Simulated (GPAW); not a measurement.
# Optical response of CuO (Tenorite), part 2 of 2

Aim: the dielectric function of CuO (Tenorite), and the optical constants that follow from it.

GPAW 26.7.0; DFT, PBE, plane-wave PAW (GPAW data sets), scalar-relativistic, RPA, optical limit.

So far. Step 2 (Ground state): There are states at the Fermi level within the smearing, so the occupations stay smeared and the carriers get a Drude term.

**4. Dielectric function, RPA**

Transitions between filled and empty bands, summed over the zone, give the optical response, so mesh, band count and broadening shape it.

The induced potential is part of this response.

This step: DFT, PBE, plane-wave PAW (GPAW data sets), scalar-relativistic, RPA, optical limit (GPAW 26.7.0).

File df.py:

```python
from gpaw.response.df import DielectricFunction

df = DielectricFunction('full.gpw', frequencies={'type': 'nonlinear', 'domega0': 0.03, 'omega2': 8},
                        ecut=60,
                        eta=0.15,
                        nbands=39,
                        rate=0.1,
                        txt='df.txt')
for direction in ['x', 'y', 'z']:
    df.get_dielectric_function(xc='RPA', direction=direction, filename=f'df_{direction}.csv')
```

Command:

```
$ OMP_NUM_THREADS=1 python df.py
```

Numbers of over 12 decimals in the logs are rounded to 6 here.

Output:

```text
Using integrator: PointIntegrator
NonLinearFrequencyDescriptor(from 0.000 to 56.600 eV, 481 points)
Nonperiodic BCs:  [False False False]
Using integrator: PointIntegrator
NonLinearFrequencyDescriptor(from 0.000 to 56.600 eV, 481 points)
Nonperiodic BCs:  [False False False]
Using integrator: PointIntegrator

Calculating chi0 body with:
    Ground state adapter containing:
    Number of spins: 1
    Number of kpoints: 726
    Number of irreducible kpoints: 364
    Number of completely occupied states: 16
    Number of partially occupied states: 18

    Linear response parametrization:
    q_c: [0.0, 0.0, 0.0]
    Number of frequency points: 481
    Planewave cutoff: 60.0
    Number of bands: 39
    Number of planewaves: 41
    Broadening (eta): 0.15

Integrating chi0 body.

Symmetries of q_c:
    Direct symmetries (Uq -> q): 1
    Indirect symmetries (TUq -> q): 1
In total 2 allowed symmetries.

364 groups of equivalent kpoints. 49.862259% reduction.

Integral kind: spectral function

Calculating chi0 optical extensions with:
    Ground state adapter containing:
    Number of spins: 1
    Number of kpoints: 726
    Number of irreducible kpoints: 364
    Number of completely occupied states: 16
    Number of partially occupied states: 18

    Linear response parametrization:
    Number of frequency points: 481
    Planewave cutoff: 60.0
    Number of bands: 39
    Number of planewaves: 41
    Broadening (eta): 0.15
Integrating chi0 head and wings.

Symmetries of q_c:
    Direct symmetries (Uq -> q): 1
    Indirect symmetries (TUq -> q): 1
In total 2 allowed symmetries.

364 groups of equivalent kpoints. 49.862259% reduction.

Integral kind: spectral function wings

Calculating drude chi0 with:
    Number of frequency points:481
    Plasma frequency decay rate: 0.1 eV

    Ground state adapter containing:
    Number of spins: 1
    Number of kpoints: 726
    Number of irreducible kpoints: 364
    Number of completely occupied states: 16
    Number of partially occupied states: 18

Symmetries of q_c:
    Direct symmetries (Uq -> q): 1
    Indirect symmetries (TUq -> q): 1
In total 2 allowed symmetries.

364 groups of equivalent kpoints. 49.862259% reduction.

Integral kind: intraband
Plasma frequency:
[[4.12-0.j   0.  +0.j   0.  +3.31j]
 [0.  +0.j   2.26-0.j   0.  -0.j  ]
 [0.  +3.31j 0.  -0.j   4.49-0.j  ]]
```

Run time: 34 s. Hardware: 1 thread of Arm Neoverse V2, shared host; peak memory 0.29 GiB.

Some rows of df_x.csv (energy; Re and Im without local fields; Re and Im with them):

```text
0.000000, 1773.653111, -0.000000, 1772.899239, -0.000000
0.555532, -52.424225, 63.137885, -52.489689, 62.796457
1.143969, -17.306652, 10.706055, -17.383042, 10.635359
1.768324, -3.783006, 6.682907, -3.899149, 6.604975
2.431988, -2.684037, 4.226256, -2.788487, 4.225018
3.138794, -0.499812, 1.782873, -0.666478, 1.774999
3.893091, 2.291170, 1.290488, 2.085304, 1.253302
4.699832, 3.752349, 2.717792, 3.464206, 2.594736
5.564682, 2.922917, 4.073865, 2.729538, 3.828840
6.494155, 1.780622, 4.397782, 1.867729, 3.962217
7.495775, 0.389436, 2.888915, 0.421918, 2.952999
8.578281, 0.660112, 2.188904, 0.531553, 2.230057
9.751884, 1.114424, 1.599099, 0.949812, 1.519779
11.028587, 1.525887, 2.217384, 1.356035, 1.935261
12.422601, 1.199568, 2.168120, 1.155787, 1.921694
13.950874, 0.845817, 2.476606, 0.913083, 2.226871
15.633783, 0.144109, 1.874223, 0.237437, 1.766262
17.496047, 0.161364, 1.270837, 0.228021, 1.174703
19.567954, 0.085228, 1.213503, 0.366082, 1.076147
```

The Im ε has structure finer than the step of the table below, so its rows give means over 1 eV, whole bins alone (the curve runs from 0.305 to 21.9 eV). Peaks (eV: height): E ∥ x 5.9: 4.34, 14.0: 2.27; E ∥ y 1.9: 5.97, 6.7: 5.03, 11.0: 2.63; E ∥ z 1.8: 12.8, 4.7: 3.74, 10.8: 3.05.

Sum at mesh points, not converged in k. The Im ε by photon energy; means over each step:

| photon energy (eV) | E ∥ x | E ∥ y | E ∥ z |
| --- | --- | --- | --- |
| 1 | 23.1 | 10.1 | 17.2 |
| 2 | 6.06 | 5.22 | 10.8 |
| 3 | 2.37 | 2.75 | 4.81 |
| 4 | 1.54 | 1.93 | 2.61 |
| 5 | 3.13 | 4.24 | 3.31 |
| 6 | 3.94 | 4.77 | 2.98 |
| 7 | 3.81 | 3.96 | 3.34 |
| 8 | 2.64 | 2.61 | 2.30 |
| 9 | 1.99 | 1.71 | 1.32 |
| 10 | 1.61 | 2.08 | 1.76 |
| 11 | 1.94 | 2.54 | 2.80 |
| 12 | 2.01 | 2.16 | 2.52 |
| 13 | 2.03 | 1.74 | 1.71 |
| 14 | 2.15 | 1.59 | 1.51 |
| 15 | 1.99 | 1.68 | 1.52 |
| 16 | 1.64 | 1.50 | 1.43 |
| 17 | 1.31 | 1.24 | 1.40 |
| 18 | 1.15 | 1.11 | 1.36 |
| 19 | 1.06 | 1.09 | 1.32 |
| 20 | 1.03 | 0.910 | 1.16 |
| 21 | 0.855 | 0.749 | 0.955 |

Values under 1 per cm are given as 1; sum at mesh points, not converged in k. The absorption coefficient by photon energy:

| photon energy (eV) | E ∥ x (1/cm) | E ∥ y (1/cm) | E ∥ z (1/cm) |
| --- | --- | --- | --- |
| 1.01 | 5.1e5 | 2.4e5 | 4.2e5 |
| 1.99 | 4.7e5 | 2.8e5 | 5.3e5 |
| 3.02 | 4.1e5 | 2.7e5 | 5.9e5 |
| 3.98 | 1.8e5 | 1.5e5 | 3.1e5 |
| 4.98 | 4.2e5 | 5.1e5 | 5.6e5 |
| 6.02 | 7.0e5 | 7.5e5 | 5.8e5 |
| 6.99 | 9.1e5 | 9.7e5 | 8.6e5 |
| 8.03 | 8.3e5 | 8.7e5 | 8.5e5 |
| 9.02 | 7.8e5 | 5.9e5 | 5.3e5 |
| 10.03 | 6.3e5 | 7.4e5 | 5.6e5 |
| 11.03 | 7.9e5 | 1.1e6 | 1.1e6 |
| 12.02 | 9.5e5 | 1.1e6 | 1.3e6 |
| 13.00 | 1.1e6 | 1.1e6 | 1.1e6 |
| 14.04 | 1.3e6 | 1.1e6 | 1.0e6 |
| 14.96 | 1.4e6 | 1.1e6 | 1.0e6 |
| 16.03 | 1.4e6 | 1.3e6 | 1.1e6 |
| 16.96 | 1.3e6 | 1.2e6 | 1.2e6 |
| 18.05 | 1.2e6 | 1.1e6 | 1.3e6 |
| 18.97 | 1.2e6 | 1.2e6 | 1.4e6 |
| 20.06 | 1.3e6 | 1.2e6 | 1.4e6 |
| 20.95 | 1.2e6 | 1.0e6 | 1.3e6 |

Sum at mesh points, not converged in k. Table of reflectivity at normal incidence by photon energy; read off at these points:

| photon energy (eV) | E ∥ x (%) | E ∥ y (%) | E ∥ z (%) |
| --- | --- | --- | --- |
| 0.50 | 83.2 | 60.7 | 86.5 |
| 1.00 | 80.4 | 47.0 | 75.8 |
| 1.50 | 62.1 | 21.4 | 39.6 |
| 2.00 | 48.9 | 27.4 | 48.6 |
| 2.24 | 50.3 | 24.3 | 51.2 |
| 2.50 | 46.5 | 22.0 | 49.7 |
| 3.00 | 36.7 | 15.3 | 43.8 |
| 3.50 | 7.44 | 8.39 | 33.9 |
| 4.00 | 8.05 | 15.4 | 12.1 |
| 4.50 | 12.9 | 20.4 | 20.0 |
| 5.00 | 17.4 | 21.4 | 19.5 |
| 5.50 | 19.3 | 21.5 | 17.2 |
| 6.00 | 21.4 | 23.7 | 16.2 |
| 6.50 | 20.7 | 25.5 | 17.6 |
| 6.82 | 23.7 | 28.3 | 21.6 |
| 7.00 | 23.8 | 26.4 | 22.5 |
| 7.50 | 20.8 | 19.7 | 19.9 |
| 8.00 | 18.2 | 19.6 | 19.4 |
| 8.50 | 16.6 | 15.2 | 13.8 |
| 9.00 | 14.1 | 9.04 | 7.28 |
| 9.50 | 11.0 | 9.41 | 6.26 |
| 10.00 | 8.15 | 11.1 | 8.53 |
| 10.50 | 9.06 | 12.8 | 13.0 |
| 11.00 | 10.4 | 15.6 | 16.9 |
| 11.50 | 12.3 | 16.4 | 16.8 |
| 12.00 | 12.0 | 16.1 | 20.4 |
| 12.50 | 11.2 | 13.9 | 18.0 |
| 13.00 | 12.5 | 13.2 | 13.9 |
| 13.50 | 11.7 | 11.0 | 12.0 |
| 14.00 | 14.3 | 11.5 | 10.6 |
| 14.50 | 15.7 | 10.6 | 11.0 |
| 15.00 | 16.7 | 11.6 | 9.95 |
| 15.25 | 17.0 | 13.3 | 10.9 |
| 15.50 | 16.2 | 13.3 | 12.0 |
| 16.00 | 16.8 | 13.9 | 10.8 |
| 16.50 | 16.0 | 12.8 | 10.2 |
| 17.00 | 15.1 | 11.1 | 10.1 |
| 17.50 | 13.1 | 10.9 | 10.9 |
| 18.00 | 12.0 | 9.74 | 10.9 |
| 18.50 | 11.8 | 9.82 | 10.8 |
| 19.00 | 10.9 | 9.58 | 12.3 |
| 19.50 | 10.3 | 10.9 | 12.4 |
| 20.00 | 12.3 | 11.0 | 12.7 |
| 20.50 | 11.3 | 8.78 | 13.0 |
| 21.00 | 11.2 | 7.86 | 12.2 |
| 21.50 | 10.8 | 6.51 | 11.6 |

The loss function −Im 1/ε at q → 0 has structure finer than the step of the table below, so its rows give means over 0.5 eV, whole bins alone (the curve runs from 0.305 to 21.9 eV). Peaks (eV: height): E ∥ x 3.34: 0.714, 9.48: 0.515; E ∥ y 3.18: 0.278, 8.83: 0.504, 20.19: 1.06; E ∥ z 3.72: 0.514, 8.58: 0.630, 21.62: 1.12.

Sum at mesh points, not converged in k. The loss function −Im 1/ε at q → 0 by energy loss; means over each step:

| energy loss (eV) | E ∥ x | E ∥ y | E ∥ z |
| --- | --- | --- | --- |
| 1.0 | 0.0210 | 0.119 | 0.0366 |
| 1.5 | 0.0741 | 0.158 | 0.102 |
| 2.0 | 0.121 | 0.147 | 0.0812 |
| 2.5 | 0.184 | 0.204 | 0.112 |
| 3.0 | 0.384 | 0.259 | 0.171 |
| 3.5 | 0.542 | 0.154 | 0.363 |
| 4.0 | 0.198 | 0.0704 | 0.319 |
| 4.5 | 0.146 | 0.0929 | 0.231 |
| 5.0 | 0.154 | 0.134 | 0.277 |
| 5.5 | 0.168 | 0.144 | 0.283 |
| 6.0 | 0.200 | 0.165 | 0.272 |
| 6.5 | 0.208 | 0.184 | 0.247 |
| 7.0 | 0.247 | 0.260 | 0.278 |
| 7.5 | 0.322 | 0.327 | 0.353 |
| 8.0 | 0.365 | 0.366 | 0.418 |
| 8.5 | 0.415 | 0.464 | 0.591 |
| 9.0 | 0.462 | 0.456 | 0.497 |
| 9.5 | 0.499 | 0.336 | 0.330 |
| 10.0 | 0.414 | 0.308 | 0.249 |
| 10.5 | 0.365 | 0.304 | 0.236 |
| 11.0 | 0.343 | 0.325 | 0.295 |
| 11.5 | 0.351 | 0.372 | 0.318 |
| 12.0 | 0.408 | 0.444 | 0.395 |
| 12.5 | 0.383 | 0.503 | 0.504 |
| 13.0 | 0.396 | 0.508 | 0.560 |
| 13.5 | 0.410 | 0.558 | 0.603 |
| 14.0 | 0.392 | 0.529 | 0.573 |
| 14.5 | 0.447 | 0.527 | 0.567 |
| 15.0 | 0.475 | 0.506 | 0.560 |
| 15.5 | 0.547 | 0.559 | 0.576 |
| 16.0 | 0.609 | 0.644 | 0.619 |
| 16.5 | 0.676 | 0.716 | 0.624 |
| 17.0 | 0.747 | 0.734 | 0.596 |
| 17.5 | 0.816 | 0.777 | 0.634 |
| 18.0 | 0.815 | 0.794 | 0.650 |
| 18.5 | 0.851 | 0.793 | 0.674 |
| 19.0 | 0.862 | 0.787 | 0.698 |
| 19.5 | 0.841 | 0.873 | 0.754 |
| 20.0 | 0.908 | 1.00 | 0.824 |
| 20.5 | 1.02 | 1.04 | 0.919 |
| 21.0 | 1.06 | 1.04 | 0.987 |
| 21.5 | 1.19 | 1.01 | 1.10 |

Sum at mesh points, not converged in k. Im ε, E ∥ x against photon energy; read off at these points:

| photon energy (eV) | without local fields | with local fields |
| --- | --- | --- |
| 1.0 | 16.0 | 15.9 |
| 2.0 | 6.85 | 6.78 |
| 3.0 | 2.27 | 2.27 |
| 4.0 | 1.46 | 1.41 |
| 5.0 | 3.52 | 3.33 |
| 5.9 | 4.62 | 4.32 |
| 6.0 | 4.39 | 4.10 |
| 6.7 | 4.58 | 4.29 |
| 7.0 | 3.96 | 3.93 |
| 8.0 | 2.57 | 2.61 |
| 9.0 | 1.99 | 1.98 |
| 10.0 | 1.63 | 1.54 |
| 11.0 | 2.21 | 1.93 |
| 12.0 | 2.18 | 1.95 |
| 13.0 | 2.30 | 2.06 |
| 14.0 | 2.49 | 2.25 |
| 15.0 | 2.20 | 2.07 |
| 16.0 | 1.73 | 1.63 |
| 17.0 | 1.43 | 1.33 |
| 18.0 | 1.27 | 1.16 |
| 19.0 | 1.25 | 1.05 |
| 20.0 | 1.03 | 1.05 |
| 21.0 | 0.881 | 0.887 |

At chosen wavelengths:

| wavelength (nm) | n x | k x | R (%) x | 1/α x | n y | k y | R (%) y | 1/α y |
| --- | --- | --- | --- | --- | --- | --- | --- | --- |
| 1550 | 2.25 | 6.218 | 81.7 | 20 nm | 2.30 | 2.872 | 51.9 | 43 nm |
| 1064 | 1.18 | 4.238 | 79.2 | 20 nm | 1.59 | 1.786 | 35.7 | 47 nm |
| 633 | 1.48 | 2.315 | 48.6 | 22 nm | 2.17 | 1.376 | 27.3 | 37 nm |
| 532 | 1.13 | 2.109 | 49.6 | 20 nm | 1.86 | 1.240 | 23.4 | 34 nm |
| 450 | 0.98 | 1.629 | 40.4 | 22 nm | 1.66 | 1.050 | 18.8 | 34 nm |
| 308 | 1.63 | 0.446 | 8.3 | 55 nm | 2.23 | 0.394 | 15.8 | 62 nm |
| 193 | 1.77 | 1.102 | 20.3 | 14 nm | 1.88 | 1.320 | 25.1 | 12 nm |

In reflection the computed colour is faintly yellow-green: x = 0.324, y = 0.348, luminous reflectivity 41 %.

**5. What came out**

In words: At this level (PBE, RPA) CuO is a metal. The mesh is too coarse to trust the carriers' weight, the reflectivity or the colour to better than tens of per cent. In reflection the computed colour is faintly yellow-green: x = 0.324, y = 0.348, luminous reflectivity 41 %. The carriers' damping of 0.1 eV is typed, not computed; it shapes the response at the lowest energies. The run has no spin polarisation; magnetic order or correlation, untested here, could change the spectrum. In this version of GPAW the matrix elements of the optical limit are incomplete, which can lower ε − 1 by up to a tenth where first-row anions or d states rule, and shift it by more in d metals. GPAW's carrier term has the form −ωp²/(ω + i·rate)², which damps like twice the rate and fails at low energy, so the curves leave the lowest energies out. The sum runs over mesh points 0.21 Å⁻¹ apart with no interpolation, so peaks are partly noise of the mesh, and the Drude plasma energy, a sum over the Fermi surface, isn't converged.

[Machine, clock and banner lines and Python warnings are left out of the logs.]

[Logs are printed without paths, hosts, clocks, repeated set-up lines and the standing remarks that a program may print on its own settings, such as how far it seeks lower states.]

[Hosts, paths, dates, database ids (printed as entryN), source tags and the programs' standing remarks are cut or masked in the printed files.]
